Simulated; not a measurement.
# InP (F-43m): from the cell to its phonons

How does InP (F-43m) vibrate, and is this structure a minimum?

Main program and level: unnamed code; DFT PBE, scalar-relativistic, plane waves, PAW.

The database entry behind the starting cell differs from later determinations by our own check (0.1 to 0.3 % short, probably kX units), so it need not match the best structure at ambient conditions.

### Step 1. The structure

It takes space group F-43m (No. 216, cubic). The conventional cell has a = 5.861 Å, b = 5.861 Å, c = 5.861 Å, α = 90.00°, β = 90.00°, γ = 90.00°. Nearest to In lie 4 P at 2.54 Å. Nearest to P lie 4 In at 2.54 Å. Farther neighbours are not listed.

### Step 2. Bringing the structure to rest, k-mesh 8×8×8

The cell and atoms are relaxed, since residual forces and stress would shift the frequencies.

File input.yaml:

```yaml
crystal:
  lattice:
    - [0.0, 2.9305, 2.9305]
    - [2.9305, 0.0, 2.9305]
    - [2.9305, 2.9305, 0.0]
  atoms:
    - { symbol: In, position: [0.0, 0.0, 0.0] }
    - { symbol: P, position: [0.25, 0.25, 0.25] }
kpoints:
  mp_grid: { grid: [8, 8, 8] }
hamiltonian:
  xc: pbe
scf:
  occupations: { method: gaussian, width: 0.02 }
output:
  forces: true
  stress: true
  eigenvalues: true
  write_density: true
  write_potential: true
  elf: true
  volumetric_format: npy
relax:
  adjacent_minimum: "off"
  f_tol: 0.005
  max_steps: 80
  cell: { stress_tol: 0.05 }
```

Command:

```console
$ dft run input.yaml --threads 4 --pin off --max-ram 7168MiB --backend cpu --events-out ev --progress --plain --runs-dir out
```

Numbers of over 12 decimals in the logs are rounded to 6 here.

The program printed:

```text
Engine: dft, x86_64-unknown-linux-gnu
Pseudopotentials: kind: paw
Pseudopotential: In, paw, valence charge 13, recommended cutoff 420 eV (normal), In.paw
Pseudopotential: P, paw, valence charge 5, recommended cutoff 420 eV (normal), P.paw
Functional definition: PBE
  parameter kappa = 0.804
  parameter beta = 0.066725
  exchange = pbe_x(kappa = kappa, mu = beta*pi^2/3)
  correlation = pbe_c(beta = beta)
Crystal: 2 atoms, lattice volume = 50.333 Å³
Basis set: ecut = 420 eV, 941 PW (Γ), exchange–correlation on 60×60×60 points (8 copies of the dense FFT grid, shifted against one another)
Bands: 13, of which v1, the nominal top of the filled ones, is band 9 counted from 1 (8 counted from 0)
Symmetry: 24 space group operations
Space group: F-43m (ITA 216), of the structure as read, at distance tolerance 3.7e-5 Å
k-points: 29 of 512 (time reversal used)
Non-local potential: In, projectors of the file, l = 0: 2, l = 1: 2, l = 2: 2, l = 3: 2
Non-local potential: P, projectors of the file, l = 0: 2, l = 1: 2, l = 2: 2
PAW form: soft (Blöchl's): semilocal exchange-correlation on the pseudo side does not see the compensation charge
PAW one-centre angular grid: In, 590 points (default); XC on 64 Gauss nodes
PAW one-centre angular grid: P, 110 points (default); XC on 64 Gauss nodes
Initial density: superposition of atomic densities (neutral atoms: chi_scale 0, normalization atom), corrected by the library's trained network
Initial wavefunctions: pseudopotential atomic-orbital guess
Functional: x = pbe(κ = 0.804, μ = 0.219515), c = pbe(β = 0.066725)
SCF iter   1: F=—  HF=-6353.983256 eV  |F-HF|=—  |Δ(HF+E_count)|=         —  Δρ=1.96e-3  dr2=4.07e-3  ethr=1.77e-3  ⟨swp⟩=6.6  Hψ=2607  notcnv=0
preconditioner: auto → none  [insulator: Δε(μ)=0.702 eV  Ē_g=14.748 eV  σ=0.020 eV  W_gap=1.00  n_scr=14 (ndim 8)  ℏωp=22.2 eV  f_vac=0.021  D(μ)=0.00/eV (n_scr^D=0)  ε∞_Penn≈3.3]
SCF iter   2: F=—  HF=-6353.981164 eV  |F-HF|=—  |Δ(HF+E_count)|=   2.09e-3  Δρ=1.20e-3  dr2=7.25e-4  ethr=2.26e-5  ⟨swp⟩=3.0  Hψ=1085  notcnv=0
SCF iter   3: F=—  HF=-6353.980960 eV  |F-HF|=—  |Δ(HF+E_count)|=   2.04e-4  Δρ=3.61e-4  dr2=6.58e-5  ethr=4.03e-6  ⟨swp⟩=2.0  Hψ=643  notcnv=0
SCF iter   4: F=—  HF=-6353.981006 eV  |F-HF|=—  |Δ(HF+E_count)|=   4.57e-5  Δρ=1.19e-4  dr2=5.46e-6  ethr=3.65e-7  ⟨swp⟩=2.0  Hψ=646  notcnv=0
SCF iter   5: F=—  HF=-6353.981008 eV  |F-HF|=—  |Δ(HF+E_count)|=   1.86e-6  Δρ=6.54e-5  dr2=2.01e-6  ethr=3.03e-8  ⟨swp⟩=2.0  Hψ=638  notcnv=0
SCF iter   6: F=-6353.981007 eV  HF=-6353.981007 eV  |F-HF|=3.18e-8  |Δ(HF+E_count)|=   4.52e-7  Δρ=1.16e-5  dr2=5.94e-8  ethr=5.56e-10  ⟨swp⟩=11.0  Hψ=3544  notcnv=0
SCF 1 converged in 6 iterations: F = -6353.981007 eV  dr2 = 5.94e-8
  greatest PAW one-centre occupation: 0.981 electrons in one spin orbital (limit 2), on the In atom at site 0 (counted from 0), in its partial waves of l = 2
relax step   1: F+E_penalty+E_count = -6353.98100711 eV  Δ(F+E_penalty+E_count) = +0.000e0 eV  max|allowed force component| = 3.053e-16 eV/Å  Δτ_max = 0.0000 Å  P = +3.336 GPa  Ω = 50.333 Å³  (6 SCF iters, dr2 threshold 1.00e-7 eV, accepted)
Crystal: 2 atoms, lattice volume = 53.207 Å³
Basis set: ecut = 420 eV, 1037 PW (Γ), exchange–correlation on 60×60×60 points (8 copies of the dense FFT grid, shifted against one another)
Initial density: handed on by an earlier stage of this run
Initial wavefunctions: those handed on with the density
iter 1 solved again at ethr=3.44e-5 eV; its pass at ethr=3.10e-3 eV (dr2=6.20e-3 eV) is discarded
SCF iter   1: F=—  HF=-6354.006806 eV  |F-HF|=—  |Δ(HF+E_count)|=         —  Δρ=2.44e-3  dr2=6.12e-3  ethr=3.44e-5  ⟨swp⟩=2.0  Hψ=3002  notcnv=0
preconditioner: auto → none  [insulator: Δε(μ)=0.394 eV  Ē_g=14.526 eV  σ=0.020 eV  W_gap=1.00  n_scr=14 (ndim 8)  ℏωp=21.6 eV  f_vac=0.030  D(μ)=0.00/eV (n_scr^D=0)  ε∞_Penn≈3.2]
SCF iter   2: F=—  HF=-6354.005453 eV  |F-HF|=—  |Δ(HF+E_count)|=   1.35e-3  Δρ=9.14e-4  dr2=4.79e-4  ethr=3.40e-5  ⟨swp⟩=2.2  Hψ=608  notcnv=0
SCF iter   3: F=—  HF=-6354.005471 eV  |F-HF|=—  |Δ(HF+E_count)|=   1.77e-5  Δρ=3.97e-4  dr2=8.63e-5  ethr=2.66e-6  ⟨swp⟩=3.0  Hψ=660  notcnv=0
SCF iter   4: F=—  HF=-6354.005521 eV  |F-HF|=—  |Δ(HF+E_count)|=   5.00e-5  Δρ=2.07e-4  dr2=2.32e-5  ethr=4.79e-7  ⟨swp⟩=2.9  Hψ=660  notcnv=0
SCF iter   5: F=—  HF=-6354.005528 eV  |F-HF|=—  |Δ(HF+E_count)|=   6.62e-6  Δρ=4.60e-5  dr2=1.15e-6  ethr=1.29e-7  ⟨swp⟩=3.0  Hψ=670  notcnv=0
SCF iter   6: F=-6354.005528 eV  HF=-6354.005528 eV  |F-HF|=9.45e-9  |Δ(HF+E_count)|=   9.35e-7  Δρ=4.73e-6  dr2=1.70e-8  ethr=1.11e-9  ⟨swp⟩=12.0  Hψ=3186  notcnv=0
SCF 2 converged in 6 iterations: F = -6354.005528 eV  dr2 = 1.70e-8
relax step   2: F+E_penalty+E_count = -6354.00552846 eV  Δ(F+E_penalty+E_count) = -2.452e-2 eV  max|allowed force component| = 6.476e-17 eV/Å  Δτ_max = 0.0000 Å  P = -0.338 GPa  Ω = 53.207 Å³  energy of the carried Pulay correction = -6.762e-4 eV  (6 SCF iters, dr2 threshold 2.00e-7 eV, accepted)
Crystal: 2 atoms, lattice volume = 52.929 Å³
iter 1 solved again at ethr=2.58e-7 eV; its pass at ethr=3.10e-3 eV (dr2=4.64e-5 eV) is discarded
SCF iter   1: F=—  HF=-6354.005922 eV  |F-HF|=—  |Δ(HF+E_count)|=         —  Δρ=2.20e-4  dr2=4.87e-5  ethr=2.58e-7  ⟨swp⟩=2.9  Hψ=2770  notcnv=0
preconditioner: auto → none  [insulator: Δε(μ)=0.442 eV  Ē_g=14.531 eV  σ=0.020 eV  W_gap=1.00  n_scr=14 (ndim 8)  ℏωp=21.7 eV  f_vac=0.019  D(μ)=0.00/eV (n_scr^D=0)  ε∞_Penn≈3.2]
SCF iter   2: F=—  HF=-6354.005912 eV  |F-HF|=—  |Δ(HF+E_count)|=   9.90e-6  Δρ=8.27e-5  dr2=3.80e-6  ethr=2.58e-7  ⟨swp⟩=2.0  Hψ=486  notcnv=0
SCF iter   3: F=—  HF=-6354.005912 eV  |F-HF|=—  |Δ(HF+E_count)|=   4.18e-8  Δρ=3.54e-5  dr2=6.58e-7  ethr=2.11e-8  ⟨swp⟩=3.0  Hψ=666  notcnv=0
SCF iter   4: F=-6354.005912 eV  HF=-6354.005912 eV  |F-HF|=1.11e-8  |Δ(HF+E_count)|=   2.79e-7  Δρ=1.84e-5  dr2=1.76e-7  ethr=1.11e-9  ⟨swp⟩=10.4  Hψ=2956  notcnv=0
SCF 3 converged in 4 iterations: F = -6354.005912 eV  dr2 = 1.76e-7
relax step   3: F+E_penalty+E_count = -6354.00591215 eV  Δ(F+E_penalty+E_count) = -3.837e-4 eV  max|allowed force component| = 6.939e-17 eV/Å  Δτ_max = 0.0000 Å  P = -0.030 GPa  Ω = 52.929 Å³  energy of the carried Pulay correction = -6.124e-4 eV  (4 SCF iters, dr2 threshold 2.00e-7 eV, accepted)
Initial wavefunctions: pseudopotential atomic-orbital guess (no wavefunctions were taken with the density)
iter 1 solved again at ethr=1.11e-6 eV; its pass at ethr=3.10e-3 eV (dr2=1.99e-4 eV) is discarded
SCF iter   1: F=—  HF=-6354.006542 eV  |F-HF|=—  |Δ(HF+E_count)|=         —  Δρ=7.61e-5  dr2=6.21e-7  ethr=1.11e-6  ⟨swp⟩=3.3  Hψ=3563  notcnv=0
eigensolver tolerance schedule: the retry pair's looser diagonalisation over-reported the residual by 319.79 of it (diagonalisation noise at 0.13 of the residual, at the tolerance the schedule requests for it); recorded, not acted on — ethr = c·dr2/N_el stays at c = 1.0e-1
preconditioner: auto → none  [insulator: Δε(μ)=0.440 eV  Ē_g=14.532 eV  σ=0.020 eV  W_gap=1.00  n_scr=14 (ndim 8)  ℏωp=21.7 eV  f_vac=0.019  D(μ)=0.00/eV (n_scr^D=0)  ε∞_Penn≈3.2]
SCF iter   2: F=—  HF=-6354.006545 eV  |F-HF|=—  |Δ(HF+E_count)|=   3.89e-6  Δρ=3.49e-5  dr2=1.48e-7  ethr=3.45e-9  ⟨swp⟩=2.3  Hψ=630  notcnv=0
SCF iter   3: F=—  HF=-6354.006546 eV  |F-HF|=—  |Δ(HF+E_count)|=   7.23e-7  Δρ=9.26e-6  dr2=2.56e-8  ethr=8.21e-10  ⟨swp⟩=2.8  Hψ=646  notcnv=0
SCF iter   4: F=—  HF=-6354.006546 eV  |F-HF|=—  |Δ(HF+E_count)|=   2.60e-8  Δρ=1.81e-6  dr2=8.63e-10  ethr=1.42e-10  ⟨swp⟩=2.0  Hψ=638  notcnv=0
SCF iter   5: F=—  HF=-6354.006546 eV  |F-HF|=—  |Δ(HF+E_count)|=   1.41e-9  Δρ=5.45e-7  dr2=6.66e-11  ethr=4.79e-12  ⟨swp⟩=2.3  Hψ=509  notcnv=0
SCF iter   6: F=-6354.006546 eV  HF=-6354.006546 eV  |F-HF|=0.00e0  |Δ(HF+E_count)|=  1.47e-10  Δρ=1.08e-7  dr2=3.19e-12  ethr=1.00e-12  ⟨swp⟩=7.8  Hψ=2027  notcnv=0
SCF 4 converged in 6 iterations: F = -6354.006546 eV  dr2 = 3.19e-12
relax step   4: F+E_penalty+E_count = -6354.00654624 eV  Δ(F+E_penalty+E_count) = -6.341e-4 eV  max|allowed force component| = 4.857e-17 eV/Å  Δτ_max = 0.0000 Å  P = -0.029 GPa  Ω = 52.929 Å³  stress off target by 2.86e-2 GPa  SCF on the basis re-selected at this cell (its energy is not comparable with the rows above)  (6 SCF iters)
basis re-selected at this cell: Δ(F+E_penalty+E_count) = -6.341e-4 eV, ΔP = +0.001 GPa vs the last step (what re-selecting the basis moved, of the pressure what is left beyond the Pulay correction that the steps carried, after the strain that the cell walked since its last selection, with what the two solves' SCF thresholds leave and, on support functions, any second-order correction that the steps lacked; it is no m [...]
SCF converged after 6 iterations
Free energy (F): -6354.006546 eV
Harris-Foulkes:  -6354.006546 eV  (|F-HF|=0.00e0)
Internal energy: -6354.006546 eV  (E = F + TS)
E sigma→0 (E₀):  -6354.006546 eV
Fermi energy:    6.595966 eV
--- Per-component energies (eV) ---
  E_band       = -61.237788
  E_kinetic    = 312.196014
  E_local      = -1428.476524  (includes V_loc(G=0)·N_el)
  E_nonlocal   = 401.288701
  E_hartree    = 562.535963
  E_xc         = -275.995901
  E_vxc        = -159.057279  (∫ρ·V_xc dr)
  E_paw        = -4725.137189  (= ΣΔE_a)
  E_vpaw       = -312.260612  (= ΣTr[D̂ρ^β])
  E_aug_tail   = 0.000028  (compensation charges beyond the density's cutoff)
  E_ewald      = -1200.417639
  E_smearing   = -0.000000  (= −TS)
  E_closure    = -0.000000  (closes the sum)
  Σ components = -6354.006546   (vs F -6354.006546, Δ=0.00e0)
--- Forces (eV/Å), atoms counted from 1 ---
  atom   1  In     0.00000000     0.00000000    -0.00000000
  atom   2  P     -0.00000000     0.00000000     0.00000000
  max |Σ_I F_I| component: 6.01e-17 eV/Å
--- Stress (GPa, compression-positive) ---
       -0.028566      -0.000000      -0.000000
       -0.000000      -0.028566       0.000000
       -0.000000       0.000000      -0.028566
  P = ⅓ Tr σ = -0.0286 GPa (-0.286 kbar)
--- Band table (eV; the first three rows and the last of 29) ---
  k-point 0: bands = [... 5 lower, -4.8092, 6.3753, 6.3753, 6.3753, 6.8157, 10.4616, 10.4616, 10.4616]
  k-point 1: bands = [... 5 lower, -4.6448, 4.8250, 6.2048, 6.2048, 7.8331, 10.5752, 10.7212, 10.7212]
  k-point 2: bands = [... 5 lower, -4.1868, 3.0280, 5.8614, 5.8614, 8.0272, 11.1288, 11.1288, 11.5539]
  k-point 28: bands = [... 5 lower, -2.5854, 0.9770, 3.6286, 3.6840, 10.5497, 10.6609, 11.8171, 12.5808]
--- Relaxed structure (3 steps of the walk, 3 accepted, 1 SCFs on fresh bases) ---
  F+E_penalty+E_count = -6354.00654624 eV   max|allowed force component| = 4.857e-17 eV/Å   (the final SCF, on the basis selected at the relaxed cell)
  cell:  # Å, volume = 52.9290 Å³
    - [0, 2.980034, 2.980034]
    - [2.980034, 0, 2.980034]
    - [2.980034, 2.980034, 0]
  atoms:
    - { symbol: In, position: [0, 0, 0] }
    - { symbol: P, position: [0.250000, 0.250000, 0.250000] }
```

Run time: 2.4 s. Hardware: 4 threads of Intel Xeon 6975P-C (Granite Rapids), shared host; peak memory 0.42 GiB; 8.2 s of CPU time.

The steps of the relaxation:

```tsv
step	energy less that of the first step (eV)	largest force component (eV/Å)	pressure (GPa)	volume (Å³)
1	0.0000	0.0000	3.34	50.33
2	-0.0245	0.0000	-0.34	53.21
3	-0.0249	0.0000	-0.03	52.93
4*	-0.0255	0.0000	-0.03	52.93
```

Relaxation steps marked * repeat the geometry before them on a plane-wave basis chosen anew for their cell, so energy and pressure can jump there.

Forces are held to the 24 operations that the run works with; a distortion that breaks them can't arise in this run.

```tsv
conventional cell, symmetrised	before	after	change
a (Å)	5.861	5.960	+1.7 %
b (Å)	5.861	5.960	+1.7 %
c (Å)	5.861	5.960	+1.7 %
volume (Å³/atom)	25.17	26.46	+5.2 %
```

Final coordinates:

```cif
data_structure
_symmetry_space_group_name_H-M 'P 1'
_symmetry_Int_Tables_number 1
_cell_length_a 4.2144
_cell_length_b 4.2144
_cell_length_c 4.2144
_cell_angle_alpha 60.000
_cell_angle_beta 60.000
_cell_angle_gamma 60.000
_cell_volume 52.93
loop_
_atom_site_label
_atom_site_type_symbol
_atom_site_fract_x
_atom_site_fract_y
_atom_site_fract_z
_atom_site_occupancy
In1 In 0.00000 0.00000 0.00000 1
P2 P 0.25000 0.25000 0.25000 1
```

This step gave:

- pressure: -0.02857 GPa
- gap on the k-mesh: 0.4404 eV
- volume per atom: 26.46 Å³
- direct gap on mesh: 0.4404 eV

ELF in the ac plane of a cell with a along [110], b along [-110] and c along [001] of the cube at fractional y = 0.500, with atoms of In and P within 0.2 Å of it. It is the smooth field of the valence electrons, not physical close to the nuclei.

Ten even steps from '0' (0.00) to '9' (0.87), each cell a mean:
```
221000000012221000000012
000000000000000000000000
000000000000000000000000
000011111000000011111000
000122222100000122222100
001222222210001222222210
112221022221112221022221
443210002234443210002234
875210012368875210012368
998422123699998422123699
489732225996489732225996
049852237971049852237971
148742136871148742136871
788630014787788630014787
886310002578886310002578
653100000246653100000246
```
Columns run along a (8.4 Å), rows up along c (6.0 Å), edges of the conventional cell, whose origin can differ from the input's. Atoms in or near the plane, at fractional coordinates: In at (0.75, 0.50), In at (0.25, 0.50), P at (0.50, 0.25), P at (0.00, 0.25).

Electrostatic potential energy in the ac plane of a cell with a along [110], b along [-110] and c along [001] of the cube at fractional y = 0.500, with atoms of In and P within 0.2 Å of it. With pseudopotentials it is smooth inside the atoms' cores, unlike the true potential.

Values in eV, 9 rows by 16 columns, each cell a mean:
```
 10  10  11  11  11  11  10  10  10  10  11  11  11  11  10  10
 10  10  10  10  10  10  10  10  10  10  10  10  10  10  10  10
 10   9   7   4   3   6   9  10  10   9   7   4   3   6   9  10
 10   7  -5 -26 -29 -12   5   9  10   7  -5 -26 -29 -12   5   9
  8   6 -14 -36 -37 -24   3   8   8   6 -14 -36 -37 -24   3   8
-18  -1  -1 -17 -21  -6   2 -13 -18  -1  -1 -17 -21  -6   2 -13
-48 -22   5   7   6   7  -8 -46 -48 -22   5   7   6   7  -8 -46
-31  -6   8  10  10   9   1 -25 -31  -6   8  10  10   9   1 -25
  6   9  10  11  11  10   9   7   6   9  10  11  11  10   9   7
```
Columns run along a (8.4 Å; values clipped at the 3rd and 97th percentile), rows up along c (6.0 Å), edges of the conventional cell, whose origin can differ from the input's. Atoms in or near the plane, at fractional coordinates: In at (0.75, 0.50), In at (0.25, 0.50), P at (0.50, 0.25), P at (0.00, 0.25).

Valence density in the ac plane of a cell with a along [110], b along [-110] and c along [001] of the cube at fractional y = 0.500, with atoms of In and P within 0.2 Å of it. It is the smooth field of the valence electrons, not physical close to the nuclei.

Values in units of 1e0 e/Å³, 9 rows by 16 columns, each cell a mean:
```
0.1 0.0 0.0 0.0 0.0 0.0 0.0 0.0 0.1 0.0 0.0 0.0 0.0 0.0 0.0 0.0
0.0 0.0 0.0 0.0 0.0 0.0 0.0 0.0 0.0 0.0 0.0 0.0 0.0 0.0 0.0 0.0
0.0 0.0 0.1 0.2 0.2 0.1 0.0 0.0 0.0 0.0 0.1 0.2 0.2 0.1 0.0 0.0
0.0 0.1 0.5 2.7 3.5 1.0 0.1 0.0 0.0 0.1 0.5 2.7 3.5 1.0 0.1 0.0
0.2 0.2 1.1 6.9 9.1 2.2 0.3 0.2 0.2 0.2 1.1 6.9 9.1 2.2 0.3 0.2
0.6 0.5 0.5 1.5 1.9 0.7 0.5 0.6 0.6 0.5 0.5 1.5 1.9 0.7 0.5 0.6
0.2 0.6 0.3 0.2 0.2 0.2 0.6 0.4 0.2 0.6 0.3 0.2 0.2 0.2 0.6 0.4
0.6 0.4 0.2 0.1 0.0 0.1 0.3 0.6 0.6 0.4 0.2 0.1 0.0 0.1 0.3 0.6
0.2 0.1 0.1 0.0 0.0 0.0 0.1 0.2 0.2 0.1 0.1 0.0 0.0 0.0 0.1 0.2
```
Columns run along a (8.4 Å), rows up along c (6.0 Å), edges of the conventional cell, whose origin can differ from the input's. Atoms in or near the plane, at fractional coordinates: In at (0.75, 0.50), In at (0.25, 0.50), P at (0.50, 0.25), P at (0.00, 0.25).

In this step the volume went from 25.17 to 26.46 Å³/atom.

### Step 3. Bringing the structure to rest, k-mesh 10×10×10

The relaxation is repeated from its end, on the mesh and smearing that suit the cell and gap now reached.

input.yaml, the sections that differ from step 2:

```yaml
crystal:
  lattice:
    - [0.0, 2.9800342132, 2.9800342132]
    - [2.9800342132, 0.0, 2.9800342132]
    - [2.9800342132, 2.9800342132, 0.0]
  atoms:
    - { symbol: In, position: [0.0, 0.0, 0.0] }
    - { symbol: P, position: [0.25, 0.25, 0.25] }
kpoints:
  mp_grid: { grid: [10, 10, 10] }
# hamiltonian, scf, output, relax: as in step 2
```

The program printed:

```text
[...]
Crystal: 2 atoms, lattice volume = 52.929 Å³
Basis set: ecut = 420 eV, 1037 PW (Γ), exchange–correlation on 60×60×60 points (8 copies of the dense FFT grid, shifted against one another)
Bands: 13, of which v1, the nominal top of the filled ones, is band 9 counted from 1 (8 counted from 0)
Symmetry: 24 space group operations
[...]
k-points: 47 of 1000 (time reversal used)
[...]
k-point 46: bands = [... 5 lower, -2.5929, 0.9619, 3.6793, 3.7270, 10.1640, 10.2597, 12.3883, 12.9058]
--- Relaxed structure (1 steps of the walk, 1 accepted, 1 SCFs on fresh bases) ---
[...]
cell:  # Å, volume = 52.9290 Å³
    - [0.0, 2.9800342132, 2.9800342132]
    - [2.9800342132, 0.0, 2.9800342132]
    - [2.9800342132, 2.9800342132, 0.0]
  atoms:
    - { symbol: In, position: [0.0, 0.0, 0.0] }
    - { symbol: P, position: [0.25, 0.25, 0.25] }
[key lines of the parts left out:]
SCF converged after 5 iterations
Free energy (F): -6354.008341 eV
Fermi energy:    6.594913 eV
P = ⅓ Tr σ = -0.0196 GPa (-0.196 kbar)
```

Elapsed: 1.3 s, on 4 threads; peak memory 0.44 GiB.

Little changed from the start: no atom moved by 0.005 Å and no cell edge by 0.1 %.

This step gave:

* pressure: -0.01963 GPa
* gap on the k-mesh: 0.4409 eV
* direct gap on mesh: 0.4409 eV

In this step the volume went from 26.46 to 26.46 Å³/atom.

### Step 4. Tight relaxation

Phonons need a cell at rest on their own settings, so the relaxation is repeated with tight tolerances on forces and stress on the k mesh and occupations of the first response run.

input.yaml, the sections that differ from step 3:

```yaml
scf:
  occupations: { method: fixed }
output:
  forces: true
  stress: true
  eigenvalues: true
relax:
  adjacent_minimum: "off"
  f_tol: 0.001
  max_steps: 60
  cell: { stress_tol: 0.01 }
# crystal, kpoints, hamiltonian: as in step 3
```

The program printed:

```text
[...]
Crystal: 2 atoms, lattice volume = 52.929 Å³
Basis set: ecut = 420 eV, 1037 PW (Γ), exchange–correlation on 60×60×60 points (8 copies of the dense FFT grid, shifted against one another)
Bands: 13, of which v1, the nominal top of the filled ones, is band 9 counted from 1 (8 counted from 0)
Symmetry: 24 space group operations
[...]
k-points: 47 of 1000 (time reversal used)
[...]
k-point 46: bands = [... 5 lower, -2.5890, 0.9651, 3.6825, 3.7301, 10.1687, 10.2656, 12.3940, 12.9109]
--- Relaxed structure (2 steps of the walk, 2 accepted, 1 SCFs on fresh bases) ---
[...]
cell:  # Å, volume = 52.9083 Å³
    - [0, 2.979646, 2.979646]
    - [2.979646, 0, 2.979646]
    - [2.979646, 2.979646, 0]
  atoms:
    - { symbol: In, position: [0, 0, 0] }
    - { symbol: P, position: [0.25, 0.25, 0.25] }
[key lines of the parts left out:]
SCF converged after 8 iterations
Free energy (F): -6354.008347 eV
Fermi energy:    6.378655 eV
P = ⅓ Tr σ = 0.0036 GPa (0.036 kbar)
```

Wall time 2.5 s (4 threads); peak memory 0.44 GiB; 9 s of CPU time.

Little changed from the start: no atom moved by 0.005 Å and no cell edge by 0.1 %.

Numbers from this step:

- pressure: 0.003584 GPa
- gap on the k-mesh: 0.4430 eV
- volume per atom: 26.45 Å³
- direct gap on mesh: 0.4430 eV

The forces vanish by symmetry and the pressure is 0.004 GPa, within the tolerances set. The cell now holds 26.45 Å³/atom.

(Part 1 of 2 ends here.)

[Logs are printed without paths, hosts, clocks, repeated set-up lines and the standing remarks that a program may print on its own settings, such as how far it seeks lower states.]

[Hosts, paths, dates, database ids (printed as entryN), source tags and the programs' standing remarks are cut or masked in the printed files.]
